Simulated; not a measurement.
**λ, α²F and ρ(T) of TlBi2 (P6/mmm)**

Question: is the lattice of TlBi2 (P6/mmm) stable, and if so, what are its coupling constant and resistivity?

Main program and level: unnamed code; DFT PBEsol, scalar-relativistic, plane waves, PAW.

**What experiment says.**

For TlBi2 (polycrystal, superconductivity suppressed by 2 T field), “Superconductivity in TlBi2 with a large Kadowaki-Woods ratio” (2022, arxiv:2204.04863) gives, by relaxation calorimetry: Sommerfeld coefficient γ (normal-state electronic specific heat coefficient, at 2 T, fit below …) 8.63 mJ/(mol K²).

## 1. The starting structure

Symmetry: P6/mmm, No. 191, hexagonal system. The conventional cell has a = 5.709 Å, b = 5.709 Å, c = 3.394 Å, α = 90.00°, β = 90.00°, γ = 120.00°. Tl has 2 Tl at 3.39 Å and 12 Bi at 3.71 Å nearest. Bi has 5 Bi at 3.30 to 3.39 Å and 6 Tl at 3.71 Å nearest. Farther neighbours are not listed.

## 2. Relaxation

The structure is brought to rest under this functional.

Contents of input.yaml:

```yaml
crystal:
  lattice:
    - [5.7086645028, 0.0, 0.0]
    - [-2.8543322514, 4.9438484811, 0.0]
    - [0.0, 0.0, 3.39375558]
  atoms:
    - { symbol: Tl, position: [0.0, 0.0, 0.0] }
    - { symbol: Bi, position: [0.66666667, 0.33333333, 0.5] }
    - { symbol: Bi, position: [0.33333333, 0.66666667, 0.5] }
kpoints:
  mp_grid: { grid: [6, 6, 8] }
hamiltonian:
  xc: pbesol
scf:
  occupations: { method: gaussian, width: 0.1 }
output:
  forces: true
  stress: true
  eigenvalues: true
  write_density: true
  write_potential: true
  elf: true
  volumetric_format: npy
relax:
  adjacent_minimum: "off"
  f_tol: 0.005
  max_steps: 80
  cell: { stress_tol: 0.05 }
```

Run with:

```sh
$ dft run input.yaml --threads 8 --pin off --max-ram 16384MiB --backend cpu --events-out ev --progress --plain --runs-dir out
```

Numbers of over 12 decimals in the logs are rounded to 6 here.

The program printed:

```text
Engine: dft, aarch64-unknown-linux-gnu
Pseudopotentials: kind: paw
Pseudopotential: Tl, paw, valence charge 13, recommended cutoff 420 eV (normal), Tl.paw
Pseudopotential: Bi, paw, valence charge 15, recommended cutoff 420 eV (normal), Bi.paw
Functional definition: PBEsol
  exchange = pbesol_x
  correlation = pbesol_c
Crystal: 3 atoms, lattice volume = 95.781 Å³
Basis set: ecut = 420 eV, 1883 PW (Γ), exchange–correlation on 80×80×48 points (8 copies of the dense FFT grid, shifted against one another)
Bands: 26, of which v1, the nominal top of the filled ones, is band 22 counted from 1 (21 counted from 0)
Symmetry: 24 space group operations
Space group: P6/mmm (ITA 191), of the structure as read, at distance tolerance 4.6e-5 Å
k-points: 35 of 288
Non-local potential: Tl, projectors of the file, l = 0: 2, l = 1: 2, l = 2: 2, l = 3: 1
Non-local potential: Bi, projectors of the file, l = 0: 2, l = 1: 2, l = 2: 2, l = 3: 2
PAW form: soft (Blöchl's): semilocal exchange-correlation on the pseudo side does not see the compensation charge
PAW frozen core: Tl, regenerated for the run's functional, and the local potential with it (the file was generated under x = pbe(κ = 0.804, μ = 0.219515), c = pbe(β = 0.066725))
PAW frozen core: Bi, regenerated for the run's functional, and the local potential with it (the file was generated under x = pbe(κ = 0.804, μ = 0.219515), c = pbe(β = 0.066725))
PAW one-centre angular grid: Tl, 590 points (default); XC on 64 Gauss nodes
PAW one-centre angular grid: Bi, 590 points (default); XC on 64 Gauss nodes
Initial density: superposition of atomic densities (neutral atoms: chi_scale 0, normalization atom), corrected by the library's trained network
Initial wavefunctions: pseudopotential atomic-orbital guess
Functional: x = pbesol(κ = 0.804, μ = 0.123457), c = pbesol(β = 0.046)
SCF iter   1: F=—  HF=-35779.745629 eV  |F-HF|=—  |Δ(HF+E_count)|=         —  Δρ=1.93e-3  dr2=4.40e-3  ethr=1.77e-3  ⟨swp⟩=6.2  Hψ=4153  notcnv=0
preconditioner: auto → Kerker (q_TF=auto, 2.387 Å⁻¹)  [metal: Δε(μ)=0.023 eV  Ē_g=17.309 eV  σ=0.100 eV  W_gap=0.13  n_scr=26 (ndim 8)  ℏωp=24.9 eV  f_vac=0.000  D(μ)=1.93/eV (n_scr^D=8)]
SCF iter   2: F=—  HF=-35779.742498 eV  |F-HF|=—  |Δ(HF+E_count)|=   3.13e-3  Δρ=1.04e-3  dr2=1.29e-3  ethr=1.02e-5  ⟨swp⟩=2.3  Hψ=1839  notcnv=0
SCF iter   3: F=—  HF=-35779.742176 eV  |F-HF|=—  |Δ(HF+E_count)|=   3.22e-4  Δρ=3.09e-4  dr2=8.97e-5  ethr=2.99e-6  ⟨swp⟩=2.0  Hψ=1660  notcnv=0
SCF iter   4: F=—  HF=-35779.742133 eV  |F-HF|=—  |Δ(HF+E_count)|=   4.23e-5  Δρ=1.38e-4  dr2=2.30e-5  ethr=2.09e-7  ⟨swp⟩=2.5  Hψ=1709  notcnv=0
SCF iter   5: F=—  HF=-35779.742131 eV  |F-HF|=—  |Δ(HF+E_count)|=   1.90e-6  Δρ=2.71e-5  dr2=9.20e-7  ethr=5.35e-8  ⟨swp⟩=2.7  Hψ=1573  notcnv=0
SCF iter   6: F=-35779.742131 eV  HF=-35779.742131 eV  |F-HF|=5.73e-9  |Δ(HF+E_count)|=   7.87e-8  Δρ=4.44e-6  dr2=2.49e-8  ethr=2.33e-10  ⟨swp⟩=8.7  Hψ=7254  notcnv=0
SCF 1 converged in 6 iterations: F = -35779.742131 eV  dr2 = 2.49e-8
  greatest PAW one-centre occupation: 0.988 electrons in one spin orbital (limit 2), on the Bi atom at site 2 (counted from 0), in its partial waves of l = 2
relax step   1: F+E_penalty+E_count = -35779.74213128 eV  Δ(F+E_penalty+E_count) = +0.000e0 eV  max|allowed force component| = 1.727e-16 eV/Å  Δτ_max = 0.0000 Å  P = -1.898 GPa  Ω = 95.781 Å³  (6 SCF iters, dr2 threshold 1.00e-7 eV, accepted)
Crystal: 3 atoms, lattice volume = 91.065 Å³
Basis set: ecut = 420 eV, 1787 PW (Γ), exchange–correlation on 80×80×48 points (8 copies of the dense FFT grid, shifted against one another)
Initial density: handed on by an earlier stage of this run
Initial wavefunctions: those handed on with the density
iter 1 solved again at ethr=5.76e-6 eV; its pass at ethr=3.10e-3 eV (dr2=2.48e-3 eV) is discarded
SCF iter   1: F=—  HF=-35779.768779 eV  |F-HF|=—  |Δ(HF+E_count)|=         —  Δρ=9.42e-4  dr2=2.73e-3  ethr=5.76e-6  ⟨swp⟩=3.3  Hψ=5775  notcnv=0
preconditioner: auto → Kerker (q_TF=auto, 2.408 Å⁻¹)  [metal: Δε(μ)=0.106 eV  Ē_g=17.511 eV  σ=0.100 eV  W_gap=0.45  n_scr=26 (ndim 8)  ℏωp=25.5 eV  f_vac=0.000  D(μ)=1.68/eV (n_scr^D=6)]
SCF iter   2: F=—  HF=-35779.768361 eV  |F-HF|=—  |Δ(HF+E_count)|=   4.18e-4  Δρ=6.19e-4  dr2=1.32e-3  ethr=5.76e-6  ⟨swp⟩=1.1  Hψ=914  notcnv=0
SCF iter   3: F=—  HF=-35779.767962 eV  |F-HF|=—  |Δ(HF+E_count)|=   3.99e-4  Δρ=9.89e-5  dr2=2.69e-5  ethr=3.06e-6  ⟨swp⟩=2.0  Hψ=1052  notcnv=0
SCF iter   4: F=—  HF=-35779.767977 eV  |F-HF|=—  |Δ(HF+E_count)|=   1.47e-5  Δρ=3.85e-5  dr2=1.61e-6  ethr=6.25e-8  ⟨swp⟩=2.0  Hψ=1071  notcnv=0
SCF iter   5: F=-35779.767977 eV  HF=-35779.767977 eV  |F-HF|=5.35e-8  |Δ(HF+E_count)|=   1.91e-7  Δρ=8.52e-6  dr2=1.22e-7  ethr=6.98e-10  ⟨swp⟩=11.5  Hψ=7493  notcnv=0
SCF 2 converged in 5 iterations: F = -35779.767977 eV  dr2 = 1.22e-7
  Residual-converged pass: ⟨swp⟩=1.0  Hψ=1050  notcnv=0  max |occ|·‖R‖ = 7.1e-9 eV (tolerance 1.0e-8 eV)  dr2=1.22e-7  dr2_onsite=5.74e-9  max |Δocc| = 4.9e-10
relax step   2: F+E_penalty+E_count = -35779.76797672 eV  Δ(F+E_penalty+E_count) = -2.585e-2 eV  max|allowed force component| = 9.869e-17 eV/Å  Δτ_max = 0.0000 Å  P = +0.304 GPa  Ω = 91.065 Å³  energy of the carried Pulay correction = +9.164e-4 eV  (5 SCF iters, dr2 threshold 3.00e-7 eV, accepted)
Crystal: 3 atoms, lattice volume = 91.678 Å³
Basis set: ecut = 420 eV, 1823 PW (Γ), exchange–correlation on 80×80×48 points (8 copies of the dense FFT grid, shifted against one another)
iter 1 solved again at ethr=1.98e-7 eV; its pass at ethr=3.10e-3 eV (dr2=8.51e-5 eV) is discarded
SCF iter   1: F=—  HF=-35779.768612 eV  |F-HF|=—  |Δ(HF+E_count)|=         —  Δρ=1.43e-4  dr2=6.19e-5  ethr=1.98e-7  ⟨swp⟩=3.0  Hψ=5545  notcnv=0
preconditioner: auto → Kerker (q_TF=auto, 2.405 Å⁻¹)  [metal: Δε(μ)=0.036 eV  Ē_g=17.493 eV  σ=0.100 eV  W_gap=0.20  n_scr=26 (ndim 8)  ℏωp=25.4 eV  f_vac=0.000  D(μ)=1.74/eV (n_scr^D=6)]
SCF iter   2: F=—  HF=-35779.768602 eV  |F-HF|=—  |Δ(HF+E_count)|=   1.05e-5  Δρ=9.44e-5  dr2=2.99e-5  ethr=1.44e-7  ⟨swp⟩=1.1  Hψ=912  notcnv=0
SCF iter   3: F=—  HF=-35779.768593 eV  |F-HF|=—  |Δ(HF+E_count)|=   8.79e-6  Δρ=1.47e-5  dr2=4.82e-7  ethr=6.96e-8  ⟨swp⟩=2.0  Hψ=1064  notcnv=0
SCF iter   4: F=-35779.768593 eV  HF=-35779.768593 eV  |F-HF|=1.31e-8  |Δ(HF+E_count)|=   6.23e-8  Δρ=5.89e-6  dr2=4.30e-8  ethr=6.98e-10  ⟨swp⟩=10.6  Hψ=7103  notcnv=0
SCF 3 converged in 4 iterations: F = -35779.768593 eV  dr2 = 4.30e-8
relax step   3: F+E_penalty+E_count = -35779.76859281 eV  Δ(F+E_penalty+E_count) = -6.161e-4 eV  max|allowed force component| = 1.049e-16 eV/Å  Δτ_max = 0.0000 Å  P = -0.028 GPa  Ω = 91.678 Å³  energy of the carried Pulay correction = +7.950e-4 eV  (4 SCF iters, dr2 threshold 3.00e-7 eV, accepted)
[...]
relax step   4: F+E_penalty+E_count = -35779.76862922 eV  Δ(F+E_penalty+E_count) = -3.642e-5 eV  max|allowed force component| = 4.318e-17 eV/Å  Δτ_max = 0.0000 Å  P = -0.008 GPa  Ω = 91.633 Å³  energy of the carried Pulay correction = +8.041e-4 eV  (3 SCF iters, dr2 threshold 8.20e-9 eV, accepted)
Initial wavefunctions: pseudopotential atomic-orbital guess (no wavefunctions were taken with the density)
iter 1 solved again at ethr=1.53e-7 eV; its pass at ethr=3.10e-3 eV (dr2=6.56e-5 eV) is discarded
SCF iter   1: F=—  HF=-35779.767770 eV  |F-HF|=—  |Δ(HF+E_count)|=         —  Δρ=6.19e-5  dr2=6.73e-7  ethr=1.53e-7  ⟨swp⟩=3.3  Hψ=6963  notcnv=0
preconditioner: auto → Kerker (q_TF=auto, 2.405 Å⁻¹)  [metal: Δε(μ)=0.035 eV  Ē_g=17.494 eV  σ=0.100 eV  W_gap=0.20  n_scr=26 (ndim 8)  ℏωp=25.4 eV  f_vac=0.000  D(μ)=1.68/eV (n_scr^D=6)]
SCF iter   2: F=—  HF=-35779.767794 eV  |F-HF|=—  |Δ(HF+E_count)|=   2.47e-5  Δρ=3.18e-5  dr2=1.56e-7  ethr=1.57e-9  ⟨swp⟩=2.6  Hψ=1671  notcnv=0
SCF iter   3: F=—  HF=-35779.767794 eV  |F-HF|=—  |Δ(HF+E_count)|=   9.62e-8  Δρ=4.19e-6  dr2=4.65e-9  ethr=3.63e-10  ⟨swp⟩=2.9  Hψ=1908  notcnv=0
SCF iter   4: F=—  HF=-35779.767794 eV  |F-HF|=—  |Δ(HF+E_count)|=   1.34e-9  Δρ=3.32e-7  dr2=2.02e-10  ethr=1.08e-11  ⟨swp⟩=2.0  Hψ=1304  notcnv=0
SCF iter   5: F=—  HF=-35779.767794 eV  |F-HF|=—  |Δ(HF+E_count)|=  1.67e-10  Δρ=1.29e-7  dr2=3.40e-11  ethr=1.00e-12  ⟨swp⟩=7.3  Hψ=4819  notcnv=0
SCF iter   6: F=-35779.767794 eV  HF=-35779.767794 eV  |F-HF|=0.00e0  |Δ(HF+E_count)|=  2.91e-11  Δρ=4.04e-8  dr2=2.50e-12  ethr=1.00e-12  ⟨swp⟩=5.9  Hψ=3838  notcnv=0
SCF 5 converged in 6 iterations: F = -35779.767794 eV  dr2 = 2.50e-12
relax step   5: F+E_penalty+E_count = -35779.76779445 eV  Δ(F+E_penalty+E_count) = +8.348e-4 eV  max|allowed force component| = 3.701e-17 eV/Å  Δτ_max = 0.0000 Å  P = -0.007 GPa  Ω = 91.633 Å³  stress off target by 1.56e-2 GPa  SCF on the basis re-selected at this cell (its energy is not comparable with the rows above)  (6 SCF iters)
basis re-selected at this cell: Δ(F+E_penalty+E_count) = +8.348e-4 eV, ΔP = +0.001 GPa vs the last step (what re-selecting the basis moved, of the pressure what is left beyond the Pulay correction that the steps carried, after the strain that the cell walked since its last selection, with what the two solves' SCF thresholds leave and, on support functions, any second-order correction that the steps lacked; it is no m [...]
SCF converged after 6 iterations
Free energy (F): -35779.767794 eV
Harris-Foulkes:  -35779.767794 eV  (|F-HF|=0.00e0)
Internal energy: -35779.759375 eV  (E = F + TS)
E sigma→0 (E₀):  -35779.763585 eV
Entropy (-TS):   -0.008419 eV (-2.806 meV/atom)
Fermi energy:    11.237720 eV
--- Per-component energies (eV) ---
  E_band       = -166.512140
  E_kinetic    = 938.778023
  E_local      = -3722.076621  (includes V_loc(G=0)·N_el)
  E_nonlocal   = 1442.566651
  E_hartree    = 1226.172050
  E_xc         = -530.102323
  E_vxc        = -431.407687  (∫ρ·V_xc dr)
  E_paw        = -31035.570492  (= ΣΔE_a)
  E_vpaw       = -846.715723  (= ΣTr[D̂ρ^β])
  E_aug_tail   = -0.000880  (compensation charges beyond the density's cutoff)
  E_ewald      = -4099.743554
  E_core_change = 0.217769  (= ΣΔE_core)
  E_smearing   = -0.008419  (= −TS)
  E_closure    = 0.000000  (closes the sum)
  Σ components = -35779.767794   (vs F -35779.767794, Δ=0.00e0)
--- Forces (eV/Å), atoms counted from 1 ---
  atom   1  Tl     0.00000000    -0.00000000     0.00000000
  atom   2  Bi    -0.00000000     0.00000000     0.00000000
  atom   3  Bi    -0.00000000    -0.00000000     0.00000000
  max |Σ_I F_I| component: 5.55e-17 eV/Å
--- Stress (GPa, compression-positive) ---
       -0.015630       0.000000      -0.000000
        0.000000      -0.015630      -0.000000
       -0.000000      -0.000000       0.010778
  P = ⅓ Tr σ = -0.0068 GPa (-0.068 kbar)
--- Band table (eV; the first three rows and the last of 35) ---
  k-point 0: bands = [... 18 lower, 7.7837, 7.7837, 9.0709, 9.0709, 13.3460, 16.7367, 17.7030, 17.9369]
  k-point 1: bands = [... 18 lower, 7.9524, 7.9524, 9.3301, 9.3301, 11.6443, 14.9669, 17.7361, 17.7361]
  k-point 2: bands = [... 18 lower, 8.4131, 8.4131, 9.4149, 10.0811, 10.0811, 12.2602, 14.9783, 16.5320]
  k-point 34: bands = [... 18 lower, 7.2183, 7.2526, 7.2526, 11.6804, 11.6804, 12.3858, 14.3202, 14.3202]
--- Relaxed structure (4 steps of the walk, 4 accepted, 1 SCFs on fresh bases) ---
  F+E_penalty+E_count = -35779.76779445 eV   max|allowed force component| = 3.701e-17 eV/Å   (the final SCF, on the basis selected at the relaxed cell)
  cell:  # Å, volume = 91.6330 Å³
    - [5.621957, 0.0, 0.0]
    - [-2.810979, 4.868758, 0.0]
    - [0.0, 0.0, 3.347698]
  atoms:
    - { symbol: Tl, position: [0, 0, 0.0] }
    - { symbol: Bi, position: [0.666667, 0.333333, 0.5] }
    - { symbol: Bi, position: [0.333333, 0.666667, 0.5] }
```

The job ended after 3.5 s (8 threads of Arm Neoverse V2, shared host; peak memory 0.51 GiB; 23 s of CPU time).

Step by step:

```tsv
step	energy less that of the first step (eV)	largest force component (eV/Å)	pressure (GPa)	volume (Å³)
1	0.0000	0.0000	-1.90	95.78
2	-0.0258	0.0000	0.30	91.06
3	-0.0265	0.0000	-0.03	91.68
4	-0.0265	0.0000	-0.01	91.63
5*	-0.0257	0.0000	-0.01	91.63
```

Relaxation steps marked * repeat the geometry before them on a plane-wave basis chosen anew for their cell, so energy and pressure can jump there.

The run keeps the 24 symmetry operations that it works with, so distortions that break them were not tested.

```tsv
conventional cell, symmetrised	before	after	change
a (Å)	5.709	5.622	-1.5 %
b (Å)	5.709	5.622	-1.5 %
c (Å)	3.394	3.348	-1.4 %
volume (Å³/atom)	31.93	30.54	-4.3 %
```

The relaxed structure:

```
Tl Bi
1.0
     5.62196    0.00000    0.00000
    -2.81098    4.86876    0.00000
     0.00000    0.00000    3.34770
Tl Bi
1 2
Cartesian
  0.0000 0.0000 0.0000
  2.8110 1.6229 1.6738
  0.0000 3.2458 1.6738
```

Numbers from this step:

```
pressure          : -0.006827 GPa
volume per atom   : 30.54 Å³
metallic on mesh  : yes
gap on the k-mesh : 0 eV
```

ELF in the ab plane at fractional z = 0.500, with atoms of Bi within 0.2 Å of it. It is the smooth field of the valence electrons, not physical close to the nuclei.

Values, 16 rows by 16 columns, each cell a mean:
```
0.16 0.15 0.14 0.15 0.21 0.32 0.38 0.39 0.39 0.37 0.29 0.19 0.14 0.14 0.15 0.17
0.15 0.14 0.15 0.22 0.34 0.40 0.41 0.41 0.41 0.40 0.32 0.19 0.14 0.14 0.15 0.15
0.13 0.15 0.22 0.35 0.42 0.43 0.40 0.42 0.44 0.41 0.33 0.19 0.14 0.13 0.14 0.14
0.15 0.22 0.34 0.42 0.41 0.26 0.19 0.31 0.44 0.41 0.32 0.19 0.14 0.14 0.14 0.14
0.22 0.33 0.41 0.42 0.23 0.14 0.10 0.28 0.43 0.40 0.30 0.21 0.19 0.19 0.19 0.19
0.31 0.39 0.42 0.34 0.11 0.17 0.16 0.38 0.42 0.37 0.30 0.30 0.32 0.33 0.32 0.29
0.36 0.40 0.43 0.34 0.18 0.21 0.37 0.42 0.40 0.36 0.37 0.40 0.41 0.41 0.40 0.37
0.38 0.40 0.43 0.43 0.39 0.42 0.42 0.40 0.39 0.40 0.42 0.43 0.44 0.44 0.41 0.39
0.37 0.40 0.41 0.43 0.43 0.41 0.39 0.38 0.40 0.42 0.38 0.28 0.31 0.42 0.41 0.39
0.32 0.35 0.37 0.38 0.37 0.34 0.34 0.39 0.42 0.37 0.16 0.10 0.19 0.40 0.41 0.38
0.24 0.24 0.24 0.24 0.24 0.26 0.34 0.41 0.42 0.21 0.17 0.14 0.26 0.43 0.40 0.32
0.16 0.15 0.15 0.15 0.17 0.24 0.37 0.43 0.39 0.18 0.11 0.23 0.41 0.42 0.34 0.21
0.13 0.13 0.13 0.13 0.15 0.24 0.38 0.43 0.43 0.34 0.34 0.42 0.42 0.35 0.22 0.15
0.14 0.15 0.14 0.13 0.15 0.24 0.37 0.41 0.43 0.43 0.42 0.41 0.34 0.22 0.15 0.14
0.16 0.16 0.15 0.13 0.15 0.24 0.35 0.40 0.40 0.40 0.39 0.33 0.22 0.15 0.14 0.15
0.17 0.16 0.14 0.13 0.16 0.24 0.32 0.37 0.38 0.36 0.31 0.22 0.15 0.13 0.15 0.16
```
Columns run along a (5.6 Å), rows up along b (5.6 Å). Atoms in or near the plane, at fractional coordinates: Bi at (0.67, 0.33), Bi at (0.33, 0.67).

Electrostatic potential energy in the ab plane at fractional z = 0.500, with atoms of Bi within 0.2 Å of it. With pseudopotentials it is smooth inside the atoms' cores, unlike the true potential.

Ten even steps from '_' (-83 eV) to '@' (14 eV), each cell a mean:
```
@@@@@@@@@@@@@@@@@@@@@@@@@@@@@@@@
@@@@@@@@@@@@%%%%%%@@@@@@@@@@@@@@
@@@@@@@@%%##++**##@@@@@@@@@@@@@@
@@@@@@%%**::..--**@@@@@@@@@@@@@@
@@@@@@**..____::##@@@@@@@@@@@@@@
@@@@%%==______++%%@@@@@@@@@@@@@@
@@@@##--....==##@@@@@@@@@@@@@@@@
@@@@%%**++**%%@@@@@@%%##**##%%@@
@@@@%%%%%%%%@@@@@@##++::--**%%@@
@@@@@@@@@@@@@@@@%%==____..++%%@@
@@@@@@@@@@@@@@%%**..____::##@@@@
@@@@@@@@@@@@@@%%++..__..**%%@@@@
@@@@@@@@@@@@@@%%**--==**%%@@@@@@
@@@@@@@@@@@@@@%%%%##%%@@@@@@@@@@
@@@@@@@@@@@@@@@@@@@@@@@@@@@@@@@@
@@@@@@@@@@@@@@@@@@@@@@@@@@@@@@@@
```
Columns run along a (5.6 Å; values clipped at the 3rd and 97th percentile), rows up along b (5.6 Å). Atoms in or near the plane, at fractional coordinates: Bi at (0.67, 0.33), Bi at (0.33, 0.67).

Valence density in the ab plane at fractional z = 0.500, with atoms of Bi within 0.2 Å of it. It is the smooth field of the valence electrons, not physical close to the nuclei.

Ten even steps from '_' (0.1 e/Å³) to '@' (7.3 e/Å³), each cell a mean:
```
________________________________
________________________________
__________..::::..______________
________::++**==..______________
______..++@@%%==..______________
______--%%@@##::________________
____..--****--__________________
______::::::__________......____
____________________::====::____
__________________--##%%**::____
________________::**@@@@++..____
________________::**%%++::______
________________::----..________
__________________..____________
________________________________
________________________________
```
Columns run along a (5.6 Å), rows up along b (5.6 Å). Atoms in or near the plane, at fractional coordinates: Bi at (0.67, 0.33), Bi at (0.33, 0.67).

The largest force is now zero by symmetry and the largest stress component 0.016 GPa.

(Continued in part 2 of 4.)

[Logs are printed without paths, hosts, clocks, repeated set-up lines and the standing remarks that a program may print on its own settings, such as how far it seeks lower states.]

[Hosts, paths, dates, database ids (printed as entryN), source tags and the programs' standing remarks are cut or masked in the printed files.]
